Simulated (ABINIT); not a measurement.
# CsBr (Pm-3m): G0W0 with and without spin-orbit coupling

Is the spin-orbit change of the gap of CsBr (Pm-3m) the same in DFT and in GW?

Program: ABINIT 10.8.3. Level of theory: PBE and many-body steps on it, plane waves. Results are calculated unless marked as measured.

The database entry behind the starting cell differs from later determinations by our own check (0.1 to 0.3 % short, probably kX units), so it need not match the best structure at ambient conditions.

### 1. Set-up

Symmetry: Pm-3m, No. 221, cubic system. The conventional cell has a = 4.286 Å, b = 4.286 Å, c = 4.286 Å, α = 90.00°, β = 90.00°, γ = 90.00°. Nearest to Cs lie 8 Br at 3.71 Å. Br has 8 Cs at 3.71 Å nearest. Farther neighbours and most contacts between anions are not listed.

As a file:

```cif
data_structure
_symmetry_space_group_name_H-M 'P 1'
_symmetry_Int_Tables_number 1
_cell_length_a 4.2860
_cell_length_b 4.2860
_cell_length_c 4.2860
_cell_angle_alpha 90.000
_cell_angle_beta 90.000
_cell_angle_gamma 90.000
_cell_volume 78.73
loop_
_atom_site_label
_atom_site_type_symbol
_atom_site_fract_x
_atom_site_fract_y
_atom_site_fract_z
_atom_site_occupancy
Cs1 Cs 0.00000 0.00000 0.00000 1
Br2 Br 0.50000 0.50000 0.50000 1
```

The cell and positions come from the Crystallography Open Database and are kept as given unless a step says otherwise. Spin-orbit coupling is left out unless a step names it.

### 2. Empty states on the mesh, 2×2×2 mesh, 50 bands

This step: ABINIT 10.8.3; DFT, PBE, plane waves, norm-conserving pseudopotentials.

The sums over transitions need many empty states on a uniform mesh; this step solves for them.

run.abi reads:

```
acell 3*1.0 Angstrom
rprim 
  4.286000000000 0.000000000000 0.000000000000
  0.000000000000 4.286000000000 0.000000000000
  0.000000000000 0.000000000000 4.286000000000
ntypat 2
znucl 55 35
natom 2
typat 1 2
xred 
  0.000000000000 0.000000000000 0.000000000000
  0.500000000000 0.500000000000 0.500000000000
pp_dirpath "pseudos"
pseudos "Cs.upf, Br.upf"
ecut 19
ngkpt 2 2 2
nshiftk 1
shiftk 0 0 0
kptopt 1
chksymbreak 0
iscf -2
irdden 1
istwfk *1
nband 50
nbdbuf 4
tolwfr 1e-09
nstep 60
prtvol 0
indata_prefix "in"
outdata_prefix "out"
tmpdata_prefix "tmp"
```

Run with:

```sh
> OMP_NUM_THREADS=1 mpirun -n 4 abinit run.abi > log
```

Numbers of over 12 decimals in the logs are rounded to 6 here.

The log of the run:

```text
.Version 10.8.3 of ABINIT. v10.8.2 released Aug 2026.

 Symmetries : space group Pm -3 m (#221); Bravais cP (primitive cubic)
[... echo of the input left out ...]
== DATASET  1 ==================================================================
-   mpi_nproc: 4, omp_nthreads: 1 (-1 if OMP is not activated)

--- !DatasetInfo
iteration_state: {dtset: 1, }
dimensions: {natom: 2, nkpt: 4, mband: 50, nsppol: 1, nspinor: 1, nspden: 1, mpw: 2176, }
cutoff_energies: {ecut:  19.0, pawecutdg:  -1.0, }
[...]
0.89083    0.92852    0.92852    1.04271    1.05320    1.05320    1.06505    1.06505
   1.06505    1.12026    1.19653    1.19653    1.19653    1.23776    1.23776    1.23776
   1.33050    1.33052
 prteigrs : prtvol=0 or 1, do not print more k-points.

== END DATASET(S) ==============================================================
================================================================================

 -outvars: echo values of variables after computation  --------
            nband          50
             nkpt           4
          spgroup         221
 [... the other variables as echoed above ...]

 Calculation completed.
```

Wall time 3.8 s (4 MPI ranks of Arm Neoverse V2, shared host); peak memory 0.24 GiB; 15 s of CPU time.

This step gave:

| Quantity | Value |
| --- | --- |
| gap | 4.527 eV |
| k of the valence top | 0, 0, 0 |
| k of the conduction bottom | 0, 0, 0 |
| least direct gap | 4.527 eV |
| k points computed | 4 |
| lowest point of the top converged band, above the valence top | 29.24 eV |

On this mesh the gap is 4.527 eV.

The density comes from a self-consistent run that is not shown.

### 3. Screening, 2×2×2 mesh, 46 bands, screening to 98 eV

The RPA dielectric matrix is built and inverted for each q.

This step: RPA screening on PBE, plane waves, norm-conserving pseudopotentials.

run.abi, as its differences from that of step 2:

```diff
@@ -20,10 +20,11 @@
 chksymbreak 0
-iscf -2
-irdden 1
 istwfk *1
-nband 50
-nbdbuf 4
-tolwfr 1e-09
-nstep 60
-prtvol 0
+occopt 1
+irdwfk 1
+optdriver 3
+nband 46
+ecuteps 3.6
+inclvkb 0
+awtr 1
+symchi 1
 indata_prefix "in"
```

The log of the run:

```text
.Version 10.8.3 of ABINIT. v10.8.2 released Aug 2026.

 Symmetries : space group Pm -3 m (#221); Bravais cP (primitive cubic)
[... echo of the input left out ...]
== DATASET  1 ==================================================================
-   mpi_nproc: 4, omp_nthreads: 1 (-1 if OMP is not activated)

--- !DatasetInfo
iteration_state: {dtset: 1, }
dimensions: {natom: 2, nkpt: 4, mband: 46, nsppol: 1, nspinor: 1, nspden: 1, mpw: 2176, }
cutoff_energies: {ecut:  19.0, pawecutdg:  -1.0, }
electrons: {nelect:   1.60000000E+01, charge:   0.00000000E+00, occopt:   1.00000000E+00, tsmear:   1.00000000E-02, }

 SCREENING: Calculation of the susceptibility and dielectric matrices

 Based on a program developped by R.W. Godby, V. Olevano, G. Onida, and L. Reining.
 Incorporated in ABINIT by V. Olevano, G.-M. Rignanese, and M. Torrent.
.Using double precision arithmetic ; gwpc =  8

[... cell and pseudopotentials left out ...]
--------------------------------------------------------------------------------

 ==== K-mesh for the wavefunctions ====
 Number of points in the irreducible wedge :     4
[... list of points left out ...]
 Together with 48 symmetry operations and time-reversal symmetry
 yields     8 points in the full Brillouin Zone.

 ==== Q-mesh for the screening function ====
 Number of points in the irreducible wedge :     4
[... list of points left out ...]
 Together with 48 symmetry operations and time-reversal symmetry
 yields     8 points in the full Brillouin Zone.

 setmesh: FFT mesh size selected  =    24x   24x   24
          total number of points  =        13824

 vcoul_init : cutoff-mode = AUXILIARY_FUNCTION
 q-points for optical limit:   1
     1)      0.000010    0.000020    0.000030

- screening: taking advantage of time-reversal symmetry
- Maximum band index for partially occupied states nbvw = 8
- Remaining bands to be divided among processors   nbcw = 38
- Number of bands treated by each node ~9

 Number of electrons calculated from density =   16.0000; Expected =   16.0000
 average of density, n =  0.030114
 r_s =    1.9940
 omega_plasma =   16.7394 [eV]

 calculating chi0 at frequencies [eV] :
  1    0.000000E+00    0.000000E+00
  2    0.000000E+00    1.673937E+01

--------------------------------------------------------------------------------
  q-point number  1        q = ( 0.000000, 0.000000, 0.000000) [r.l.u.]
--------------------------------------------------------------------------------
[... chi0 elements left out ...]
 For q-point:  0.000010 0.000020 0.000030
  dielectric constant =   3.2028
  dielectric constant without local fields =   3.7410

  Average fulfillment of the sum rule on Im[epsilon] for q-point    1 :     62.29  [%]
[... wings left out ...]
  q-point number  2        q = ( 0.500000, 0.000000, 0.000000) [r.l.u.]
--------------------------------------------------------------------------------
[... chi0 elements left out ...]
  Average fulfillment of the sum rule on Im[epsilon] for q-point    2 :     77.89  [%]

 [... 2 further q-points ...]
```

Elapsed: 2.5 s, on 4 MPI ranks; peak memory 0.09 GiB.

This step gave:

```yaml
eps_infinity_with_local_fields_on_this_mesh_along_the_program_s_q_direction: 3.203
the_same_without_local_fields: 3.741
plasma_frequency: 16.74 eV
plane_waves_in_the_screening_matrix: 171
```

Local fields lower ε∞ by 14 %. On a Γ-centred mesh this coarse the value itself is usually too large, while a short band sum pulls it down.

### 4. Scalar-relativistic

The self-energy is evaluated for the states that the input lists, and the levels follow from it, in one-shot runs by the linearised quasiparticle equation.

This step: G0W0 on PBE, plane waves, norm-conserving pseudopotentials.

run.abi, as its differences from that of step 3:

```diff
@@ -23,8 +23,15 @@
 irdwfk 1
-optdriver 3
+optdriver 4
 nband 46
+gwcalctyp 0
+ecutsigx 19
+symsigma 1
+nkptgw 1
+kptgw 
+  0.0000000000 0.0000000000 0.0000000000
+bdgw 
+  6 11
 ecuteps 3.6
-inclvkb 0
-awtr 1
-symchi 1
+irdscr 1
+ppmodel 1
 indata_prefix "in"
```

The log of the run:

```text
.Version 10.8.3 of ABINIT. v10.8.2 released Aug 2026.

 Symmetries : space group Pm -3 m (#221); Bravais cP (primitive cubic)
[... echo of the input left out ...]
== DATASET  1 ==================================================================
-   mpi_nproc: 4, omp_nthreads: 1 (-1 if OMP is not activated)

--- !DatasetInfo
iteration_state: {dtset: 1, }
dimensions: {natom: 2, nkpt: 4, mband: 46, nsppol: 1, nspinor: 1, nspden: 1, mpw: 2176, }
cutoff_energies: {ecut:  19.0, pawecutdg:  -1.0, }
electrons: {nelect:   1.60000000E+01, charge:   0.00000000E+00, occopt:   1.00000000E+00, tsmear:   1.00000000E-02, }

 SIGMA: Calculation of the GW corrections

 Based on a program developped by R.W. Godby, V. Olevano, G. Onida, and L. Reining.
 Incorporated in ABINIT by V. Olevano, G.-M. Rignanese, and M. Torrent.
.Using double precision arithmetic ; gwpc =  8

[... cell and pseudopotentials left out ...]
--------------------------------------------------------------------------------

 ==== K-mesh for the wavefunctions ====
 Number of points in the irreducible wedge :     4
[... list of points left out ...]
 Together with 48 symmetry operations and time-reversal symmetry
 yields     8 points in the full Brillouin Zone.

 ==== Q-mesh for screening function ====
 Number of points in the irreducible wedge :     4
[... list of points left out ...]
 Together with 48 symmetry operations and time-reversal symmetry
 yields     8 points in the full Brillouin Zone.

 vcoul_init : cutoff-mode = AUXILIARY_FUNCTION
 q-points for optical limit:   1
     1)      0.000010    0.000020    0.000030
 setmesh: FFT mesh size selected  =    32x   32x   32
          total number of points  =        32768

 Number of electrons calculated from density =   16.0000; Expected =   16.0000
 average of density, n =  0.030114
 r_s =    1.9940
 omega_plasma =   16.7394 [eV]

 === KS Band Gaps ===
  >>>> For spin  1
   Minimum direct gap =   4.5267 [eV], located at k-point      :   0.0000  0.0000  0.0000
   Fundamental gap    =   4.5267 [eV], Top of valence bands at :   0.0000  0.0000  0.0000
                                       Bottom of conduction at :   0.0000  0.0000  0.0000
 SIGMA fundamental parameters:
 PLASMON POLE MODEL  1
 number of plane-waves for SigmaX                 2103
 number of plane-waves for SigmaC and W            171
 number of plane-waves for wavefunctions          2103
 number of bands                                    46
 number of independent spin polarizations            1
 number of spinorial components                      1
 number of k-points in IBZ                           4
 number of q-points in IBZ                           4
 number of symmetry operations                      48
 number of k-points in BZ                            8
 number of q-points in BZ                            8
 number of frequencies for dSigma/dE                 9
 frequency step for dSigma/dE [eV]                0.25
 number of omega for Sigma on real axis              0
 max omega for Sigma on real axis  [eV]           0.00
 zcut for avoiding poles [eV]                     0.10

 EPSILON^-1 parameters (SCR file):
 dimension of the eps^-1 matrix on file            171
 dimension of the eps^-1 matrix used               171
 number of plane-waves for wavefunctions          2103
 number of bands                                    46
 number of q-points in IBZ                           4
 number of frequencies                               2
 number of real frequencies                          1
 number of imag frequencies                          1

 matrix elements of self-energy operator (all in [eV])

 Perturbative Calculation

--- !SelfEnergy_ee
iteration_state: {dtset: 1, }
kpoint     : [   0.000,    0.000,    0.000, ]
spin       : 1
KS_gap     :    4.527
QP_gap     :    6.303
Delta_QP_KS:    1.776
data: !SigmaeeData |
     Band     E0 <VxcDFT>   SigX SigC(E0)      Z dSigC/dE  Sig(E)    E-E0       E
        6   1.366 -12.789 -16.375   2.553   0.819  -0.220 -13.635  -0.846   0.520
        7   1.366 -12.789 -16.375   2.553   0.819  -0.220 -13.635  -0.846   0.520
        8   1.366 -12.789 -16.375   2.553   0.819  -0.220 -13.635  -0.846   0.520
        9   5.892  -7.224  -3.143  -2.989   0.851  -0.175  -6.294   0.930   6.822
       10   6.295  -7.280  -3.266  -2.860   0.845  -0.184  -6.305   0.975   7.270
       11   6.295  -7.280  -3.266  -2.860   0.845  -0.184  -6.305   0.975   7.270

== END DATASET(S) ==============================================================
================================================================================

 -outvars: echo values of variables after computation  --------
           etotal      0.0000000000E+00
            nband          46
             nkpt           4
          spgroup         221
 [... the other variables as echoed above ...]

 Calculation completed.
```

It took 2.6 s on 4 MPI ranks; peak memory 0.1 GiB.

Numbers from this step:

- G0W0 gap on the points computed: 6.302 eV
- starting gap on the mesh: 4.527 eV
- k of the valence top: 0, 0, 0
- k of the conduction bottom: 0, 0, 0
- Z at the valence top: 0.819
- Z at the conduction bottom: 0.851
- least direct G0W0 gap on the computed points: 6.302 eV

The gap on the mesh goes from 4.53 eV to 6.30 eV, a correction of +1.78 eV.

### 5. Empty states on the mesh, 2×2×2 mesh, 100 bands

This step: DFT, PBE with spin-orbit coupling, plane waves, norm-conserving pseudopotentials.

run.abi, as its differences from that of step 4:

```diff
@@ -15,2 +15,3 @@
 ecut 19
+nspinor 2
 ngkpt 2 2 2
@@ -20,18 +21,10 @@
 chksymbreak 0
+iscf -2
+irdden 1
 istwfk *1
-occopt 1
-irdwfk 1
-optdriver 4
-nband 46
-gwcalctyp 0
-ecutsigx 19
-symsigma 1
-nkptgw 1
-kptgw 
-  0.0000000000 0.0000000000 0.0000000000
-bdgw 
-  6 11
-ecuteps 3.6
-irdscr 1
-ppmodel 1
+nband 100
+nbdbuf 8
+tolwfr 1e-09
+nstep 60
+prtvol 0
 indata_prefix "in"
```

The log of the run:

```text
.Version 10.8.3 of ABINIT. v10.8.2 released Aug 2026.

 Symmetries : space group Pm -3 m (#221); Bravais cP (primitive cubic)
[... echo of the input left out ...]
== DATASET  1 ==================================================================
-   mpi_nproc: 4, omp_nthreads: 1 (-1 if OMP is not activated)

--- !DatasetInfo
iteration_state: {dtset: 1, }
dimensions: {natom: 2, nkpt: 4, mband: 100, nsppol: 1, nspinor: 2, nspden: 1, mpw: 2176, }
cutoff_energies: {ecut:  19.0, pawecutdg:  -1.0, }
[...]
1.06840    1.06840    1.12032    1.12032    1.18117    1.18117    1.20342    1.20342
   1.20342    1.20342    1.23711    1.23711    1.23711    1.23711    1.23950    1.23950
   1.32929    1.32931    1.32950    1.33347
 prteigrs : prtvol=0 or 1, do not print more k-points.

== END DATASET(S) ==============================================================
================================================================================

 -outvars: echo values of variables after computation  --------
            nband         100
             nkpt           4
          spgroup         221
 [... the other variables as echoed above ...]

 Calculation completed.
```

The job ended after 18 s (4 MPI ranks; peak memory 0.29 GiB).

Numbers from this step:

* gap: 4.346 eV
* k of the valence top: 0, 0, 0
* k of the conduction bottom: 0, 0, 0
* least direct gap: 4.346 eV
* k points computed: 4
* lowest point of the top converged band, above the valence top: 29.05 eV

On this mesh the gap is 4.346 eV.

The density comes from a self-consistent run that is not shown, made with spin-orbit coupling and fully relativistic files.

(Continued in part 2 of 2.)

[Paths, hosts, dates, memory and timing lines, banners, echoed tables and standing remarks are left out of the program output.]

[Logs are printed without paths, hosts, clocks, repeated set-up lines and the standing remarks that a program may print on its own settings, such as how far it seeks lower states.]

[Runs of the session that timed out or met a known fault of the program may be left out.]

[Hosts, paths, dates, database ids (printed as entryN), source tags and the programs' standing remarks are cut or masked in the printed files.]

[G0W0 gaps are taken among the corrected bands and points alone; a level outside them can change the order at an edge.]

[Where the unnamed code stands beside ABINIT at settings called matched, ABINIT's density can come from a denser mesh and the files from another edition; pairs whose starting gaps differed by over 0.03 eV were left out, so agreement reads better than it is.]
